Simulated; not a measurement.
```
! title: Phonon-limited resistivity of ThRu2 (Fd-3m)
! method: DFT PBEsol, scalar-relativistic, plane waves, PAW
! program: unnamed code
! settings of one run: cutoff 420 eV, 6×6×6 k-mesh, Methfessel-Paxton occupations, smearing width 0.2 eV, 12×12×12 scattering mesh, 2×2×2 q-mesh
! cost: 9 runs, 22 min in all on 4 threads of Arm Neoverse V2, shared host (the runs of this entry)
! notes: The program’s warnings: phonon interpolation lacks quadrupole term. The resistivity is not converged: the component that moves most changes by 28 % between the two finest meshes at 300 K. No spin–orbit coupling, which matters for Th. The cell is held at the measured volume. At 400 K the mean free path from ρℓ/ρ falls to about 0.46 nm in the direction where it is shortest, a few atomic spacings, where real metals begin to saturate below the Boltzmann values. In the run quoted no mode is imaginary at the wavevectors of the 2×2×2 mesh; another run of the session found or stopped at an imaginary mode. [rest of the remark cut]
! run: PBEsol, q 2×2×2, k 6×6×6, scattering 12×12×12
! coupling constant λ: 2.20
! log mean phonon energy ħω_log: 7.75 meV
! states at the Fermi level: 4.17 states/eV/spin/cell
! resistivity at 300 K: 257 μΩ cm
! Drude plasma energy: 2.91 eV
! resistivity times mean free path: 13.8 × 10⁻¹⁶ Ω m²
! Hall coefficient at 300 K: 93 × 10⁻¹¹ m³/C
! change between its two finest scattering meshes: λ 9 %, resistivity at 300 K 28 %
! time of that run: 8.6 min
CELL_PARAMETERS angstrom
0.00000 3.82600 3.82600
3.82600 0.00000 3.82600
3.82600 3.82600 0.00000
ATOMIC_POSITIONS crystal
Th 0.00000 0.00000 0.00000
Th 0.25000 0.25000 0.25000
Ru 0.62500 0.62500 0.62500
Ru 0.12500 0.62500 0.62500
Ru 0.62500 0.62500 0.12500
Ru 0.62500 0.12500 0.62500
```

[Logs are printed without paths, hosts, clocks, repeated set-up lines and the standing remarks that a program may print on its own settings, such as how far it seeks lower states.]

[Hosts, paths, dates, database ids (printed as entryN), source tags and the programs' standing remarks are cut or masked in the printed files.]
